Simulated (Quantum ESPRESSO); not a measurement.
# Near-edge structure at the Ge K edge of Ge (P6_3/mmc), part 3 of 3

What does one-electron theory with a core hole give for the Ge K edge of Ge (P6_3/mmc)?

Quantum ESPRESSO 7.5; X-ray absorption near-edge structure, plane-wave PAW PBEsol, one-electron final states by a Lanczos continued fraction.

So far. Step 3 (Spectrum without a core hole, Ge atom 1): Main maxima below 30 eV (height): 4.8 eV (1.23), 9.4 eV (1.25), 18.0 eV (0.88), 21.9 eV (0.86) and 28.0 eV (0.88). A K edge sees empty p states on the absorber. Step 7 (Spectrum with XCH, Ge atom 1): Main maxima below 30 eV (height): 2.8 eV (1.40) and 20.4 eV (0.81). 

This is not the structure that Ge takes at ambient pressure and room temperature (diamond type); it is a model or a phase of other conditions.

## 8. Spectrum with XCH, other settings, Ge atom 1

A test of how far the spectrum depends on this setting.

Changed against the first core-hole run: k mesh from sound to coarse.

xspectra.in

```
&input_xspectra
   calculation='xanes_dipole', edge='K'
   prefix='x', outdir='tmp', xiabs=1, xe0=6.1711
   xonly_plot=.false., x_save_file='xanes.sav'
   xniter=3000, xcheck_conv=20, xerror=0.005
   xcoordcrys=.false., xepsilon(1)=1, xepsilon(2)=0, xepsilon(3)=0
/
&plot
   xnepoint=413, xemin=-10, xemax=45, terminator=.true., cut_occ_states=.true.
   xgamma=0.4
/
&pseudos
   filecore='../Ge.wfc'
/
&cut_occ
   cut_desmooth=0.1, cut_stepl=0.05, cut_stepu=0.05, cut_ierror=1e-5
/
3 3 3 0 0 0
```

The run is started by

```sh
OMP_NUM_THREADS=1 mpirun --oversubscribe --bind-to none -np 4 xspectra.x -nk 4 -in xspectra.in > xspectra.out
```

Log:

```text
     [... banner and references ...]
Reading input_file

     calculation: xanes_dipole

     xepsilon  [cartesian coordinates]:   1.000000   0.000000   0.000000

     xonly_plot: FALSE
        => complete calculation: Lanczos + spectrum plot

     filecore (core-wavefunction file): ../Ge.wfc

     main plot parameters:
        cut_occ_states: TRUE
        gamma_mode:  constant
        -> using xgamma [eV]:  0.40
        xemin [eV]: -10.00
        xemax [eV]:  45.00
        xnepoint:  413
        xe0 [eV]:   6.171100 (energy zero read in input file)

[...]
x_save_file name:
     ->  xanes.sav
     x_save_file version:  2

     ... End STEP 1 ...

     ... Begin STEP 2 ...

     The spectrum is calculated using the following parameters:
        xe0 [eV]:    6.1711
        the occupied states are elimintate from the spectrum
        xemin [eV]: -10.00
        xemax [eV]:  45.00
        xnepoint:  413
        constant broadening parameter [eV]:    0.400
        Core level energy [eV]: -0.1110E+05
         (from electron binding energy of neutral atoms in X-ray data booklet)

     Cross-section successfully written in xanes.dat

     ... End STEP 2 ...

                                END JOB XSpectra
```

Elapsed: 54 s, on 4 MPI ranks of Arm Neoverse V1, shared host; peak memory 0.12 GiB.

These settings depart from the first run's and aren't meant as converged.

The scaled spectrum changes by 2 % r.m.s. The highest intensity below 24 eV goes from 2.8 eV (1.40) to 2.9 eV (1.42).

```tsv
E (eV)	first run	this run
-2.0	0.19	0.19
-0.5	0.45	0.45
1.0	1.04	1.06
2.5	1.37	1.36
4.0	1.30	1.30
5.5	1.17	1.17
7.0	1.18	1.17
8.5	1.12	1.13
10.0	1.03	0.99
11.5	0.98	1.00
13.0	0.83	0.84
14.5	0.75	0.73
16.0	0.77	0.75
17.5	0.80	0.82
19.0	0.80	0.82
20.5	0.81	0.79
22.0	0.80	0.78
23.5	0.80	0.81
25.0	0.81	0.82
26.5	0.81	0.80
28.0	0.78	0.76
29.5	0.77	0.75
31.0	0.73	0.74
```

## 9. Reference energy of the cell

The cell and mesh change for the next run, so it gets a reference energy of its own.

scf.in

```
&control
   calculation='scf', prefix='x', pseudo_dir='../pp', outdir='tmp', tprnfor=.true.
/
&system
   ibrav=0, nat=4, ntyp=1, nbnd=12
   ecutwfc=40, ecutrho=220
   occupations='smearing', smearing='mv', degauss=0.015
/
&electrons
   conv_thr=4.0e-08, electron_maxstep=120
   mixing_beta=0.5
/
ATOMIC_SPECIES
Ge 1.0 Ge.pbesol-nx-kjpaw.UPF
CELL_PARAMETERS angstrom
  3.99758584 0.00000000 0.00000000
  1.99879292 3.46201089 0.00000000
  0.00000000 0.00000000 6.59937795
ATOMIC_POSITIONS crystal
Ge   0.66666667 0.66666667 0.93709875
Ge   0.33333333 0.33333333 0.43709875
Ge   0.66666667 0.66666667 0.56290125
Ge   0.33333333 0.33333333 0.06290125
K_POINTS automatic
7 7 4 0 0 0
```

The run is started by

```sh
OMP_NUM_THREADS=1 mpirun --oversubscribe --bind-to none -np 4 pw.x -nk 4 -in scf.in > scf.out
```

Log:

```text
     [... banner and references ...]
[banner, memory and clock lines left out]
using ibrav=0 with symmetry is DISCOURAGED, use correct ibrav instead

     G-vector sticks info

     bravais-lattice index     =            0
     lattice parameter (alat)  =       7.5543  a.u.
     unit-cell volume          =     616.3478 (a.u.)^3
     number of atoms/cell      =            4
     number of atomic types    =            1
[...]
atom    1 type  1   force =     0.00000000   -0.00000000    0.00006178
     atom    2 type  1   force =    -0.00000000    0.00000000    0.00006178
     atom    3 type  1   force =    -0.00000000    0.00000000   -0.00006178
     atom    4 type  1   force =    -0.00000000    0.00000000   -0.00006178

     Total force =     0.000124     Total SCF correction =     0.000024
     SCF correction compared to forces is large: reduce conv_thr to get better values

     XML data file, charge density, pseudopotentials, collected wavefunctions
[key lines of the parts left out:]
!    total energy              =    -644.03583991 Ry
the Fermi energy is     5.6180 ev
convergence has been achieved in   6 iterations
```

The job ended after 3.4 s (4 MPI ranks; peak memory 0.07 GiB; 13 s of CPU time).

## 10. Cell with XCH, Ge atom 1

A smaller cell brings the holes closer; here they are 4.0 Å apart.

Changed against the first core-hole run: supercell atoms from 12 to 4.

Changes to scf.in since step 9:

```diff
@@ -4,3 +4,3 @@
 &system
-   ibrav=0, nat=4, ntyp=1, nbnd=12
+   ibrav=0, nat=4, ntyp=2, nbnd=13
    ecutwfc=40, ecutrho=220
@@ -13,2 +13,3 @@
 ATOMIC_SPECIES
+Ge0 1.0 Ge.pbesol-nx-kjpaw-1sch.UPF
 Ge 1.0 Ge.pbesol-nx-kjpaw.UPF
@@ -19,3 +20,3 @@
 ATOMIC_POSITIONS crystal
-Ge   0.66666667 0.66666667 0.93709875
+Ge0  0.66666667 0.66666667 0.93709875
 Ge   0.33333333 0.33333333 0.43709875
```

Log:

```text
     [... banner and references ...]
[banner, memory and clock lines left out]
using ibrav=0 with symmetry is DISCOURAGED, use correct ibrav instead

     G-vector sticks info

     bravais-lattice index     =            0
     lattice parameter (alat)  =       7.5543  a.u.
     unit-cell volume          =     616.3478 (a.u.)^3
     number of atoms/cell      =            4
     number of atomic types    =            2
[...]
convergence has been achieved in   8 iterations

     Forces acting on atoms (cartesian axes, Ry/au):

     atom    1 type  1   force =     0.00000000    0.00000000   -0.00393570
     atom    2 type  2   force =     0.00000000    0.00000000    0.01346576
     atom    3 type  2   force =     0.00000000    0.00000000   -0.01694939
     atom    4 type  2   force =     0.00000000    0.00000000    0.00741933

     Total force =     0.023219     Total SCF correction =     0.000138

     XML data file, charge density, pseudopotentials, collected wavefunctions
[key lines of the parts left out:]
!    total energy              =    -629.48306536 Ry
the Fermi energy is     6.3565 ev
```

Wall time 4.8 s (4 MPI ranks); peak memory 0.07 GiB; 19 s of CPU time.

## 11. Spectrum with XCH, Ge atom 1

Changed against the first core-hole run: supercell atoms from 12 to 4.

Changes to xspectra.in since step 8:

```diff
@@ -2,3 +2,3 @@
    calculation='xanes_dipole', edge='K'
-   prefix='x', outdir='tmp', xiabs=1, xe0=6.1711
+   prefix='x', outdir='tmp', xiabs=1, xe0=6.3565
    xonly_plot=.false., x_save_file='xanes.sav'
@@ -17,2 +17,2 @@
 /
-3 3 3 0 0 0
+7 7 4 0 0 0
```

The run is started by

```sh
OMP_NUM_THREADS=1 mpirun --oversubscribe --bind-to none -np 4 xspectra.x -nk 4 -in xspectra.in > xspectra.out
```

Log:

```text
     [... banner and references ...]
Reading input_file

     calculation: xanes_dipole

     xepsilon  [cartesian coordinates]:   1.000000   0.000000   0.000000

     xonly_plot: FALSE
        => complete calculation: Lanczos + spectrum plot

     filecore (core-wavefunction file): ../Ge.wfc

     main plot parameters:
        cut_occ_states: TRUE
        gamma_mode:  constant
        -> using xgamma [eV]:  0.40
        xemin [eV]: -10.00
        xemax [eV]:  45.00
        xnepoint:  413
        xe0 [eV]:   6.356500 (energy zero read in input file)

[...]
x_save_file name:
     ->  xanes.sav
     x_save_file version:  2

     ... End STEP 1 ...

     ... Begin STEP 2 ...

     The spectrum is calculated using the following parameters:
        xe0 [eV]:    6.3565
        the occupied states are elimintate from the spectrum
        xemin [eV]: -10.00
        xemax [eV]:  45.00
        xnepoint:  413
        constant broadening parameter [eV]:    0.400
        Core level energy [eV]: -0.1110E+05
         (from electron binding energy of neutral atoms in X-ray data booklet)

     Cross-section successfully written in xanes.dat

     ... End STEP 2 ...

                                END JOB XSpectra
```

Run time: 49 s. Hardware: 4 MPI ranks; peak memory 0.06 GiB; 3.2 min of CPU time.

These settings depart from the first run's and aren't meant as converged.

Against the first run the r.m.s. difference is 4 %. The highest intensity below 24 eV goes from 2.8 eV (1.40) to 3.5 eV (1.39).

```tsv
E (eV)	first run	this run
-2.0	0.19	0.19
-0.5	0.45	0.46
1.0	1.04	0.99
2.5	1.37	1.30
4.0	1.30	1.35
5.5	1.17	1.17
7.0	1.18	1.24
8.5	1.12	1.16
10.0	1.03	1.00
11.5	0.98	0.97
13.0	0.83	0.78
14.5	0.75	0.73
16.0	0.77	0.83
17.5	0.80	0.81
19.0	0.80	0.79
20.5	0.81	0.84
22.0	0.80	0.81
23.5	0.80	0.79
25.0	0.81	0.81
26.5	0.81	0.83
28.0	0.78	0.78
29.5	0.77	0.73
31.0	0.73	0.73
```

## 12. Supercell with XCH, Ge atom 1

This attempt departs from the first core-hole run: convergence threshold of the field to 0.01.

scf.in

```
&control
   calculation='scf', prefix='x', pseudo_dir='../pp', outdir='tmp', tprnfor=.true.
/
&system
   ibrav=0, nat=12, ntyp=2, nbnd=30
   ecutwfc=40, ecutrho=220
   occupations='smearing', smearing='mv', degauss=0.015
/
&electrons
   conv_thr=1.0e-02, electron_maxstep=120
   mixing_beta=0.5
/
ATOMIC_SPECIES
Ge0 1.0 Ge.pbesol-nx-kjpaw-1sch.UPF
Ge 1.0 Ge.pbesol-nx-kjpaw.UPF
CELL_PARAMETERS angstrom
  5.99637876 3.46201089 0.00000000
  5.99637876 -3.46201089 0.00000000
  -3.99758584 0.00000000 -6.59937795
ATOMIC_POSITIONS crystal
Ge0  0.02096708 0.35430042 0.06290125
Ge   0.35430042 0.68763375 0.06290125
Ge   0.68763375 0.02096708 0.06290125
Ge   0.18763375 0.85430042 0.56290125
Ge   0.52096708 0.18763375 0.56290125
Ge   0.85430042 0.52096708 0.56290125
Ge   0.14569958 0.47903292 0.43709875
Ge   0.47903292 0.81236625 0.43709875
Ge   0.81236625 0.14569958 0.43709875
Ge   0.31236625 0.97903292 0.93709875
Ge   0.64569958 0.31236625 0.93709875
Ge   0.97903292 0.64569958 0.93709875
K_POINTS automatic
5 5 5 0 0 0
```

The run is started by

```sh
OMP_NUM_THREADS=1 mpirun --oversubscribe --bind-to none -np 4 pw.x -nk 4 -in scf.in > scf.out
```

Log:

```text
     [... banner and references ...]
[banner, memory and clock lines left out]
using ibrav=0 with symmetry is DISCOURAGED, use correct ibrav instead

     G-vector sticks info

     bravais-lattice index     =            0
     lattice parameter (alat)  =      13.0845  a.u.
     unit-cell volume          =    1849.0433 (a.u.)^3
     number of atoms/cell      =           12
     number of atomic types    =            2
[...]
atom    3 type  2   force =     0.00000000   -0.00000000   -0.00940275
[...]
atom   11 type  2   force =    -0.01168834   -0.00748798    0.00939586
     atom   12 type  2   force =     0.01232895   -0.00637841    0.00939586

     Total force =     0.038683     Total SCF correction =     0.060237
     SCF correction compared to forces is large: reduce conv_thr to get better values

     XML data file, charge density, pseudopotentials, collected wavefunctions
[key lines of the parts left out:]
!    total energy              =   -1917.55347130 Ry
the Fermi energy is     6.1733 ev
convergence has been achieved in   3 iterations
```

Wall time 17 s (4 MPI ranks); peak memory 0.17 GiB; 67 s of CPU time.

The run finished. A setting was moved off its sound value on purpose, so it serves as a test and not as the result.

The fault put into the input: conv_thr is far too loose.

## 13. Spectrum with XCH, Ge atom 1

Another set-up is tried: convergence threshold of the field to 0.01.

Changes to xspectra.in since step 11:

```diff
@@ -2,3 +2,3 @@
    calculation='xanes_dipole', edge='K'
-   prefix='x', outdir='tmp', xiabs=1, xe0=6.3565
+   prefix='x', outdir='tmp', xiabs=1, xe0=6.1733
    xonly_plot=.false., x_save_file='xanes.sav'
@@ -17,2 +17,2 @@
 /
-7 7 4 0 0 0
+3 3 3 0 0 0
```

The run is started by

```sh
OMP_NUM_THREADS=1 mpirun --oversubscribe --bind-to none -np 4 xspectra.x -nk 4 -in xspectra.in > xspectra.out
```

Log:

```text
     [... banner and references ...]
Reading input_file

     calculation: xanes_dipole

     xepsilon  [cartesian coordinates]:   1.000000   0.000000   0.000000

     xonly_plot: FALSE
        => complete calculation: Lanczos + spectrum plot

     filecore (core-wavefunction file): ../Ge.wfc

     main plot parameters:
        cut_occ_states: TRUE
        gamma_mode:  constant
        -> using xgamma [eV]:  0.40
        xemin [eV]: -10.00
        xemax [eV]:  45.00
        xnepoint:  413
        xe0 [eV]:   6.173300 (energy zero read in input file)

[...]
x_save_file name:
     ->  xanes.sav
     x_save_file version:  2

     ... End STEP 1 ...

     ... Begin STEP 2 ...

     The spectrum is calculated using the following parameters:
        xe0 [eV]:    6.1733
        the occupied states are elimintate from the spectrum
        xemin [eV]: -10.00
        xemax [eV]:  45.00
        xnepoint:  413
        constant broadening parameter [eV]:    0.400
        Core level energy [eV]: -0.1110E+05
         (from electron binding energy of neutral atoms in X-ray data booklet)

     Cross-section successfully written in xanes.dat

     ... End STEP 2 ...

                                END JOB XSpectra
```

Elapsed: 53 s, on 4 MPI ranks; peak memory 0.12 GiB; 3.5 min of CPU time.

The run finished. A setting was moved off its sound value on purpose, so it serves as a test and not as the result.

The fault put into the input: conv_thr is far too loose.

This run also has another mesh (3×3×3 against 4×4×4), so the 3 % r.m.s. difference can't be laid on the changed setting alone. The highest intensity below 24 eV goes from 2.8 eV (1.40) to 2.9 eV (1.42).

```tsv
E (eV)	first run	this run
-2.0	0.19	0.20
-0.5	0.45	0.48
1.0	1.04	1.11
2.5	1.37	1.38
4.0	1.30	1.28
5.5	1.17	1.16
7.0	1.18	1.16
8.5	1.12	1.12
10.0	1.03	0.98
11.5	0.98	0.99
13.0	0.83	0.82
14.5	0.75	0.73
16.0	0.77	0.75
17.5	0.80	0.82
19.0	0.80	0.82
20.5	0.81	0.79
22.0	0.80	0.78
23.5	0.80	0.82
25.0	0.81	0.82
26.5	0.81	0.80
28.0	0.78	0.76
29.5	0.77	0.76
31.0	0.73	0.74
```

## 14. What the core hole does

Both curves are counted from their own zero, so only the shift of weight within the empty states shows.

```tsv
E (eV)	no hole	XCH
-2.0	0.12	0.19
-1.0	0.18	0.32
0.0	0.32	0.65
1.0	0.57	1.04
2.0	0.84	1.27
3.0	1.08	1.39
4.0	1.21	1.30
5.0	1.23	1.20
6.0	1.19	1.16
7.0	1.19	1.18
8.0	1.18	1.14
9.0	1.23	1.10
10.0	1.22	1.03
11.0	1.13	0.99
12.0	1.11	0.95
13.0	1.08	0.83
14.0	0.96	0.75
15.0	0.84	0.75
16.0	0.81	0.77
17.0	0.84	0.79
18.0	0.88	0.80
19.0	0.86	0.80
20.0	0.83	0.81
21.0	0.85	0.81
22.0	0.86	0.80
23.0	0.86	0.80
24.0	0.85	0.80
25.0	0.83	0.81
26.0	0.84	0.81
27.0	0.86	0.80
28.0	0.88	0.78
29.0	0.86	0.77
30.0	0.82	0.76
31.0	0.79	0.73
32.0	0.78	0.72
```

With each curve scaled to its own mean, the area from −2 to 6 eV with the hole is 7.8 against 6.1, and the centre of weight from −1 to 20 eV moves by -0.9 eV: the hole pulls the absorber's empty states down.

## 15. Runs not followed above

These runs aren't followed: redraws of a spectrum that repeat one shown, runs with a planted fault or a state judged unsound, or a program's part that gave no sound spectrum.

| program | step | status | elapsed |
| --- | --- | --- | --- |
| Quantum ESPRESSO | no core hole, redrawn | converged | 5.1 s |
| Quantum ESPRESSO | spectrum with XCH, redrawn | converged | 2.5 s |

## 16. Outcome

| Quantity | Value |
| --- | --- |
| absorber and edge | Ge K, atom 1 of the ground-state input (counted from 1) |
| surroundings | 3 Ge at 2.45 Å and 1 Ge at 2.47 Å (tetrahedral, site symmetry 3m) |
| highest intensity below 24 eV | 2.8 eV above the zero, height 1.40 |

In words: The Ge K edge of atom 1, with 3 Ge at 2.45 Å and 1 Ge at 2.47 Å (tetrahedral, site symmetry 3m), has its highest intensity of the first 24 eV at 2.8 eV above the zero, 1.4 times the mean level of the first 20 eV (Lorentzian half width 0.98 eV up to 4 eV, rising linearly to 1.75 eV at 25 eV (not a setting of the program: the run's 0.4 eV curve was folded afterwards with a further Lorentzian)). With each curve scaled to its own mean, the area from −2 to 6 eV with the hole is 7.8 against 6.1, and the centre of weight from −1 to 20 eV moves by -0.9 eV: the hole pulls the absorber's empty states down. A cell with holes 4.0 Å apart changes the curve by 4 % r.m.s. (4 % after the best shift). The unit cell's mesh shows no gap over 0.35 eV. That is right for a metallic compound; for a small-gap or correlated insulator it would be the fault of the functional or of the assumed magnetic order, and the hole would be screened too well. The structure is a computed Materials Project entry and may be a hypothetical form.

[Banner, clock and machine lines of the logs are left out without a mark of their own.]

[Logs are printed without paths, hosts, clocks, repeated set-up lines and the standing remarks that a program may print on its own settings, such as how far it seeks lower states.]

[Hosts, paths, dates, database ids (printed as entryN), source tags and the programs' standing remarks are cut or masked in the printed files.]

[Lists of maxima count a maximum above −3 eV only where it reaches 4 % of the highest in the window and stands out from its surroundings by 2 % of it (1.5 % where it reaches 55 %); shoulders and weaker maxima are passed over, and of the rest the first, up to two pre-edge ones and the few strongest are named.]
